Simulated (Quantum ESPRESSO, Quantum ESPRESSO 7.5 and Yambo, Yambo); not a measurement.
# SnSe (Pnma): Bethe-Salpeter spectra with Yambo

Aim: the absorption spectrum of SnSe (Pnma) with electron-hole interaction, and what each part of the kernel does.

Program: Quantum ESPRESSO 7.5 and Yambo 5.3.0. Level of theory: PBE and many-body steps on it, plane waves. Results are calculated unless marked as measured.

The database entry behind the starting cell differs from later determinations by our own check (an axis about 0.9 % long against later determinations), so it need not match the best structure at ambient conditions.

**1. The structure**

Symmetry: Pnma, No. 62, orthorhombic system. Conventional cell: a = 11.420 Å, b = 4.190 Å, c = 4.460 Å, α = 90.00°, β = 90.00°, γ = 90.00°. Nearest to Sn lie 5 Se at 2.69 to 3.32 Å. Nearest to Se lie 5 Sn at 2.69 to 3.32 Å. Farther neighbours and most contacts between anions are not listed.

The cell and positions come from the Crystallography Open Database and are kept as given unless a step says otherwise.

**2. Empty states on the mesh, 1×4×4 mesh, 238 bands**

This step: Quantum ESPRESSO 7.5; DFT, PBE, plane waves, norm-conserving pseudopotentials.

The sums over transitions need many empty states on a uniform mesh; this step solves for them.

pw.in

```
&control
  calculation = 'nscf'
  prefix = 'x'
  outdir = 'o'
  pseudo_dir = 'pseudo'
/
&system
  ibrav = 0
  nat = 8
  ntyp = 2
  ecutwfc = 104.0
  nbnd = 238
  force_symmorphic = .true.
/
&electrons
  conv_thr = 1e-9
  electron_maxstep = 80
  diago_full_acc = .true.
  diago_thr_init = 5e-6
/
ATOMIC_SPECIES
  Sn 118.71 Sn.upf
  Se 78.971 Se.upf
CELL_PARAMETERS angstrom
  11.4200000000 0.0000000000 0.0000000000
  0.0000000000 4.1900000000 0.0000000000
  0.0000000000 0.0000000000 4.4600000000
ATOMIC_POSITIONS crystal
  Sn 0.1230000000 0.2500000000 0.0910000000
  Sn 0.3770000000 0.7500000000 0.5910000000
  Sn 0.6230000000 0.2500000000 0.4090000000
  Sn 0.8770000000 0.7500000000 0.9090000000
  Se 0.3570000000 0.2500000000 0.0160000000
  Se 0.1430000000 0.7500000000 0.5160000000
  Se 0.8570000000 0.2500000000 0.4840000000
  Se 0.6430000000 0.7500000000 0.9840000000
K_POINTS automatic
  1 4 4 0 0 0
```

On the command line:

```sh
OMP_NUM_THREADS=1 mpirun -n 8 pw.x -nk 4 -in pw.in > pw.out
```

Output:

```text
Program PWSCF v.7.5 starts

     This program is part of the open-source Quantum ESPRESSO suite
     for quantum simulation of materials; please cite
         "P. Giannozzi et al., J. Phys.:Condens. Matter 21 395502 (2009);
         "P. Giannozzi et al., J. Phys.:Condens. Matter 29 465901 (2017);
         "P. Giannozzi et al., J. Chem. Phys. 152 154105 (2020);
     in publications or presentations arising from this work. More details at

     Atomic positions and unit cell read from directory:
     o/x.save/

     Message from routine setup:
[...]
-2.2559  -2.2559  -1.9659  -1.9659   2.7877   2.7877   4.0312   4.0312
     [... 18 further rows ...]
    47.4428  47.4428  47.8682  47.8682  47.9746  47.9746  48.1362  48.1362
    48.1868  48.1868  48.9201  48.9201  50.0877  50.0877

          k = 0.0000 0.6814 0.0000 ( 25802 PWs)   bands (ev):

     [... further k-points ...]

     highest occupied, lowest unoccupied level (ev):    10.4629   11.5609

     XML data file, pseudopotentials, collected wavefunctions

=------------------------------------------------------------------------------=
   JOB DONE.
=------------------------------------------------------------------------------=
```

Run time: 1.8 min. Hardware: 8 MPI ranks of Arm Neoverse V2, shared host; peak memory 2.7 GiB.

Numbers from this step:

```yaml
gap: 1.098 eV
k_of_the_valence_top: 0, 0, 0.25
k_of_the_conduction_bottom: 0, 0, 0
least_direct_gap: 1.313 eV
k_points_computed: 10
lowest_point_of_the_top_converged_band_above_the_valence_top: 37.52 eV
```

On this mesh the gap is 1.098 eV.

The density comes from a self-consistent run that is not shown.

**3. Conversion and set-up**

This step: Yambo 5.3.0; conversion and set-up on PBE, plane waves, norm-conserving pseudopotentials.

The states are converted to the many-body program's format and the q mesh is built.

On the command line:

```sh
(cd o/x.save; p2y > p2y.log; mv SAVE ../..); yambo > setup.log
```

Output:

```text
 Yambo, version 5.3.0

 [02] CORE Variables Setup
 =========================

  [02.01] Unit cells
  ==================

  Cell kind             :  Unknown
  Atoms in the cell     :  Sn  Se
  number of Sn atoms    :   4
  number of Se atoms    :   4

  List of atomic masses
  Mass of Sn    :  118.7100
  Mass of Se    :  78.97100

  List of atomic coordinates    : [cc]
  Sn1       :  2.654423  1.979488  0.766964  order 1
  Sn2       :  8.135913  5.938464  4.981054  order 2
  Sn3       :  13.44476   1.97949   3.44713  order 3
  Sn4       :  18.92625   5.93846   7.66121  order 4
[...]
IBZ Q-points                                      :  10
 BZ  Q-points                                      :  16

 K/Q-points units:
 rlu = crystal or reduced units; cc = cartesian coordinates; iku = interal k-units

 Q [ 1]         [rlu]:  0.000000  0.000000  0.000000
 Q [ 2]         [rlu]:  0.000000  0.000000  0.250000
 Q [ 3]         [rlu]:  0.000000  0.000000 -0.500000
[...]
Q [ 8]         [rlu]:  0.000000 -0.500000  0.250000
 Q [ 9]         [rlu]:  0.000000 -0.500000 -0.500000
 Q [10]         [rlu]:  0.000000  0.250000 -0.250000

  [03.01] X indexes
  =================

   [03.01.01] Sigma indexes
   ========================

 [06] Game Over & Game summary
```

**4. Screening and self-energy, 1×4×4 mesh, 238 bands, screening to 88.4 eV**

Now the one-shot GW correction: screening in the RPA, then the self-energy of the levels asked for.

This step: G0W0 on PBE, plane waves, norm-conserving pseudopotentials.

gw1.in

```
HF_and_locXC
gw0
dyson
ppa
em1d
rim_cut
RandQpts= 1000000
RandGvec= 1 RL
EXXRLvcs= 104 Ry
VXCRLvcs= 416 Ry
Chimod= "HARTREE"
% BndsRnXp
 1 | 238 |
%
NGsBlkXp= 6.5 Ry
% LongDrXp
 1 | 1 | 1 |
%
% GbndRnge
 1 | 238 |
%
DysSolver= "n"
ExtendOut
PPAPntXp= 27.21138 eV
% QPkrange
 2 | 2 | 91 | 94 |
 1 | 1 | 91 | 94 |
 4 | 4 | 91 | 94 |
%
```

On the command line:

```sh
OMP_NUM_THREADS=2 mpirun -n 4 yambo -F gw1.in -J gw1 -C gw1 > gw1.log
```

Output:

```text
 Yambo, version 5.3.0

 [02] CORE Variables Setup
 =========================

  [... cell, symmetries and grids as in the set-up ...]

  [02.05] Energies & Occupations
  ==============================

  [X] === General ===
  [X] Electronic Temperature                        :  0.000000  0.000000 [eV K]
  [X] Bosonic    Temperature                        :  0.000000  0.000000 [eV K]
  [X] Finite Temperature mode                       : no
  [X] El. density                                   :  0.86219E+24 [cm-3]
[...]
QP @ state[ 1 ] b range                          :   91   94
   QP @ state[ 2 ] K range                          :   4   4
   QP @ state[ 2 ] b range                          :   91   94
   GF energies kind                                 : Perdew, Burke & Ernzerhof(X)+Perdew, Burke & Ernzerhof(C)
   GF WF`s kind                                     : Perdew, Burke & Ernzerhof(X)+Perdew, Burke & Ernzerhof(C)
   Xs energies kind                                 : Perdew, Burke & Ernzerhof(X)+Perdew, Burke & Ernzerhof(C)
   Xs WF`s kind                                     : Perdew, Burke & Ernzerhof(X)+Perdew, Burke & Ernzerhof(C)

 [11] Game Over & Game summary
```

This step gave:

```
G0W0 gap on the points computed              : 1.222 eV
starting gap on the mesh                     : 1.098 eV
k of the valence top                         : 0, 0.25, 0
k of the conduction bottom                   : 0, 0, 0
least direct G0W0 gap on the computed points : 1.382 eV
```

The gap on the mesh goes from 1.10 eV to 1.22 eV, a correction of +0.12 eV.

The gap opens by 0.124 eV; the next steps shift the empty bands rigidly by 0.069 eV, the correction at the start's least direct gap.

**5. Excitons**

Optical absorption needs the electron-hole interaction, solved here in a basis of vertical transitions on the mesh.

This step: Bethe-Salpeter equation on PBE with a scissors shift, plane waves, norm-conserving pseudopotentials.

bse3.in

```
optics
bss
bse
em1s
dipoles
rim_cut
RandQpts= 1000000
RandGvec= 1 RL
Chimod= "HARTREE"
BSKmod= "SEX"
BSEmod= "resonant"
BSSmod= "d"
BSENGexx= 30 Ry
BSENGBlk= 6 Ry
% BSEQptR
 1 | 1 |
%
% BSEBands
 81 | 104 |
%
% BEnRange
 0 | 6 | eV
%
% BDmRange
 0.1 | 0.1 | eV
%
BEnSteps= 121
% BLongDir
 1 | 0 | 0 |
%
% BndsRnXs
 1 | 159 |
%
NGsBlkXs= 6 Ry
% LongDrXs
 1 | 1 | 1 |
%
% KfnQP_E
 0.069 | 1.0 | 1.0 |
%
WRbsWF
```

On the command line:

```sh
OMP_NUM_THREADS=2 mpirun -n 4 yambo -F bse3.in -J bse3 -C bse3 > bse3.log
```

Output:

```text
 Yambo, version 5.3.0

 [02] CORE Variables Setup
 =========================

  [... cell, symmetries and grids as in the set-up ...]

  [02.05] Energies & Occupations
  ==============================

  [X] === General ===
  [X] Electronic Temperature                        :  0.000000  0.000000 [eV K]
  [X] Bosonic    Temperature                        :  0.000000  0.000000 [eV K]
  [X] Finite Temperature mode                       : no
  [X] El. density                                   :  0.86219E+24 [cm-3]
  [X] Fermi Level                                   :  10.46285 [eV]

  [X] === Gaps and Widths ===
  [X] Conduction Band Min                           :  1.098008 [eV]
  [X] Valence Band Max                              :  0.000000 [eV]
  [X] Filled Bands                                  :   92
  [X] Empty Bands                                   :   93  238
  [X] Direct Gap                                    :  1.313487 [eV]
  [X] Direct Gap localized at k                     :   4
  [X] Indirect Gap                                  :  1.098008 [eV]
  [X] Indirect Gap between kpts                     :  2  1
  [X] Last valence band width                       :  1.215030 [eV]
  [X] 1st conduction band width                     :  2.070162 [eV]

 [03] Transferred momenta grid and indexing
 ==========================================

 [BZ sampling] Q-grid is User defined and/or read from the database

 IBZ Q-points                                      :  10
 BZ  Q-points                                      :  16

 K/Q-points units:
 rlu = crystal or reduced units; cc = cartesian coordinates; iku = interal k-units

 Q [ 1]         [rlu]:  0.000000  0.000000  0.000000
 Q [ 2]         [rlu]:  0.000000  0.000000  0.250000
 Q [ 3]         [rlu]:  0.000000  0.000000 -0.500000
 Q [ 4]         [rlu]:  0.000000  0.250000  0.000000
 Q [ 5]         [rlu]:  0.000000  0.250000  0.250000
 Q [ 6]         [rlu]:  0.000000  0.250000 -0.500000
 Q [ 7]         [rlu]:  0.000000 -0.500000  0.000000
 Q [ 8]         [rlu]:  0.000000 -0.500000  0.250000
 Q [ 9]         [rlu]:  0.000000 -0.500000 -0.500000
 Q [10]         [rlu]:  0.000000  0.250000 -0.250000

  [03.01] X + BSE indexes
  =======================

   [03.01.01] Sigma indexes
   ========================

 [04] Coloumb potential Random Integration (RIM)
 ===============================================

  [04.01] RIM initialization
  ==========================

  * Diagonal components only detected *

  8 x (sBL volume)        :  0.086119 [a.u.]
  sBZ random points       :  1000000
  Points outside the sBZ  :   7992674
  RL volume               :  0.172238 [a.u.]
  Integrated volume       :  0.172395 [a.u.]

  [04.02] RIM integrals
  =====================

  Gamma point sphere radius             :  0.080103 [a.u.]
  Points outside the sphere             :   799853
  [Int_sBZ(q=0) 1/q^2]*(Vol_sBZ)^(-1/3) =:  7.528045
                                 should be <:  7.795600

  Summary of Coulomb integrals for non-metallic bands |Q|[au] RIM/Bare

  Q [1] 0.100000E-4 0.965679 * Q [2] 0.186374 0.928830
  Q [4] 0.198384 0.967120 * Q [5] 0.272198 0.992896
  Q [10] 0.272198 0.992118 * Q [3] 0.372749 0.985451
  Q [7] 0.396768 0.996900 * Q [6] 0.422253 0.992943
  Q [8] 0.438361 0.998176 * Q [9] 0.544396 0.997739

 [WARNING] [Xs] User bands 1-159 break level degeneracy

 [05] External/Internal QP corrections
 =====================================

 [QP_apply] Action to be applied: USER defined scissor

  [05.01]  QP corrections report
  ==============================

  [K+QP] === General ===
  [K+QP] Electronic Temperature                     :  0.000000  0.000000 [eV K]
  [K+QP] Bosonic    Temperature                     :  0.000000  0.000000 [eV K]
  [K+QP] Finite Temperature mode                    : no
  [K+QP] El. density                                :  0.86219E+24 [cm-3]
  [K+QP] Fermi Level                                :  0.000000 [eV]

  [K+QP] === Gaps and Widths ===
[...]
[coarse-grid] Minimum Gap Correction  [ev]:  0.069000

  Eqp @ K [ 1]
  -207.4584 -207.4584 -207.4584 -207.4584 -146.9489 -146.9489 -146.9489 -146.9489
  -146.9438 -146.9438 -146.9438 -146.9438 -146.9217 -146.9217 -146.9217 -146.9217
  -129.0782 -129.0782 -129.0782 -129.0782  -84.8708  -84.8708  -84.8708  -84.8708
  -84.87003 -84.87001 -84.86989 -84.86986 -84.82209 -84.82206 -84.82178 -84.82175
  -47.12591 -47.12587 -47.12583 -47.12579 -47.12570 -47.12565 -47.12554 -47.12549
  -47.10675 -47.10663 -47.10662 -47.10650 -47.09935 -47.09926 -47.09923 -47.09914
[...]
[... 11 further rows ...]
[...]
Eqp @ K [ 2]
[...]
[... 11 further rows ...]
[...]
Eqp @ K [ 3]
[...]
[... 11 further rows ...]
[...]
Eqp @ K [ 4]
[...]
[... 11 further rows ...]
[...]
Eqp @ K [ 5]
[...]
[... 11 further rows ...]
[...]
Eqp @ K [ 6]
[...]
[... 11 further rows ...]
[...]
Eqp @ K [ 7]
[...]
[... 11 further rows ...]
[...]
Eqp @ K [ 8]
[...]
[... 11 further rows ...]
[...]
Eqp @ K [ 9]
[...]
-12.22508 -12.22508 -12.21600 -12.21600  -6.44729  -6.44729  -6.29724  -6.29724
     [... 33 further rows ...]
   24.44265  24.82021  25.03133  25.29517  25.31705  25.61741  25.90440  26.39000
   26.49137  26.81040  26.86555  26.99502  27.07397  27.27484  27.92727  28.10408

 [06] Dipoles
 ============

  [06.01] Setup: observables and procedures
  =========================================

  [WARNING] [x,Vnl] slows the Dipoles computation. To neglect it rename the ns.kb_pp file

  [WARNING] [r,Vnl^pseudo] included in position and velocity dipoles.

  [WARNING] In case H contains other non local terms, these are neglected

 [07] Static Dielectric Matrix
 =============================

 [WR./bse3//ndb.em1s]------------------------------------------------------------
  Brillouin Zone Q/K grids (IBZ/BZ)                :  10  16  10  16
  RL vectors                                       :  30011 [WF]
  Coulomb cutoff potential                         : none
  Electronic Temperature                           :  0.000000 [K]
  Bosonic    Temperature                           :  0.000000 [K]
  Static diel. fun.  energies                      : Perdew, Burke & Ernzerhof(X)+Perdew, Burke & Ernzerhof(C)
  wavefunctions                                    : Perdew, Burke & Ernzerhof(X)+Perdew, Burke & Ernzerhof(C)
  Global Gauge                                     : length
  X matrix size                                    :   361
  X band range                                     :    1  159
  X e/h energy range                               : -1.000000 -1.000000 [eV]
  X Time ordering                                  : T
  X Hxc Kernel                                     : HARTREE
  X Drude frequency                                :  0.000000  0.000000
  X poles                                          :  100.0000 [o/o]
  RL vectors in the sum                            :  30011
  [r,Vnl] included                                 : yes
  Field direction                                  :  0.577350E-5  0.577350E-5  0.577350E-5
  BZ energy Double Grid                            : no
  BZ energy DbGd points                            : 0
  BZ Q point size factor                           : -1.000000
  X Optical Averaged directions                    : none

 [08] Bethe Salpeter Equation driver
 ===================================

  [08.01] Bethe Salpeter Equation @q1
  ===================================

   [08.01.01] Transition pre-analysis @q1
   ======================================

   [08.01.02] Transition Groups build-up @q1
   =========================================

   [BSK] Transition groups (total):  20
   [BSK] Size (resonant):  2304
   [BSK]         (total):  2304
   [BSK] N. of matrices :  1

   [08.01.03] Loading Dipoles @q1
   ==============================

   [08.01.04] Independent Particles properties @q1
   ===============================================

   ==========================================================

   [BSE] Exchange components :   3987
   [BSE] Correlation components :   361  1011

    [08.01.05.01] Screened interaction header I/O
    =============================================

    [08.01.05.02] Main kernel loop
    ==============================

    [08.01.05.03] Wave-Function Phases
    ==================================

    [BSE] WF phases found       :  85.00000 [o/o]

   [08.01.06] BSE solver(s) @q1
   ============================

   [08.01.07] Diago Solver @q1
   ===========================

 [11] Game Over & Game summary
```

This step gave:

```yaml
transitions_in_the_window: 2304
direct_gap_of_the_transition_levels: 1.382 eV
lowest_state: 1.291 eV
first_strong_exciton_over_a_fiftieth_of_the_strongest_listed: 1.388 eV
binding_of_the_lowest_state_below_the_direct_gap: 0.09129 eV
coulomb_term_of_one_mesh_cell: 0.1220 eV
```

The binding is 0.75 times the screened Coulomb term of one mesh cell (0.12 eV), so it is not shown settled.

The lowest state lies at 1.291 eV, 0.091 eV under the direct gap.

Lines within 3 meV are set at the lowest of them, and the highest group, which the list may cut short, is left out. Exciton lines, with heights relative to the strongest:

```csv
position (eV),lines merged,"strength, relative"
1.291,1,0.0
1.301,1,0.0
1.331,1,0.0
1.389,1,100
1.403,1,0.0
1.501,2,58
1.540,1,0.0
1.561,4,0.0
1.569,1,0.0
1.572,1,0.0
1.586,1,0.1
1.593,1,0.0
1.641,2,12
1.653,1,3.2
1.658,1,0.0
1.712,2,0.0
```

The ε₂ has structure finer than the step of the table below, so its rows give means over 0.25 eV, whole bins alone (the curve runs from 0 to 6 eV). Peaks (eV: height): BSE 1.400: 94.6, 1.950: 94.6, 2.350: 62.4, 3.050: 28.2; no electron-hole interaction 1.550: 71.1, 2.050: 81.1, 2.450: 62.5, 3.150: 62.4.

Field along x; broadening 0.1 eV; transition window only. Limits: finite bands, cutoff and mesh; no spin-orbit coupling; coarse k mesh; exciton not shown settled in the k mesh. Table of ε₂ by photon energy; means over each step:

```csv
photon energy (eV),BSE,no electron-hole interaction
0.25,1.47,1.08
0.50,2.20,1.52
0.75,3.75,2.35
1.00,8.52,4.37
1.25,40.7,13.1
1.50,76.4,56.2
1.75,55.8,45.0
2.00,69.9,60.5
2.25,48.5,42.9
2.50,35.8,54.9
2.75,14.0,27.0
3.00,22.0,32.9
3.25,15.3,41.0
3.50,10.9,19.1
3.75,12.6,17.8
4.00,11.4,16.0
4.25,12.7,14.5
4.50,7.26,8.90
4.75,6.69,7.31
5.00,7.49,8.65
5.25,8.05,9.54
5.50,7.00,8.79
5.75,5.04,4.56
```

(Continued in part 2 of 3.)

[Paths, hosts, dates, memory and timing lines, banners, echoed tables and standing remarks are left out of the program output.]

[Logs are printed without paths, hosts, clocks, repeated set-up lines and the standing remarks that a program may print on its own settings, such as how far it seeks lower states.]

[Runs of the session that timed out or met a known fault of the program may be left out.]

[Hosts, paths, dates, database ids (printed as entryN), source tags and the programs' standing remarks are cut or masked in the printed files.]
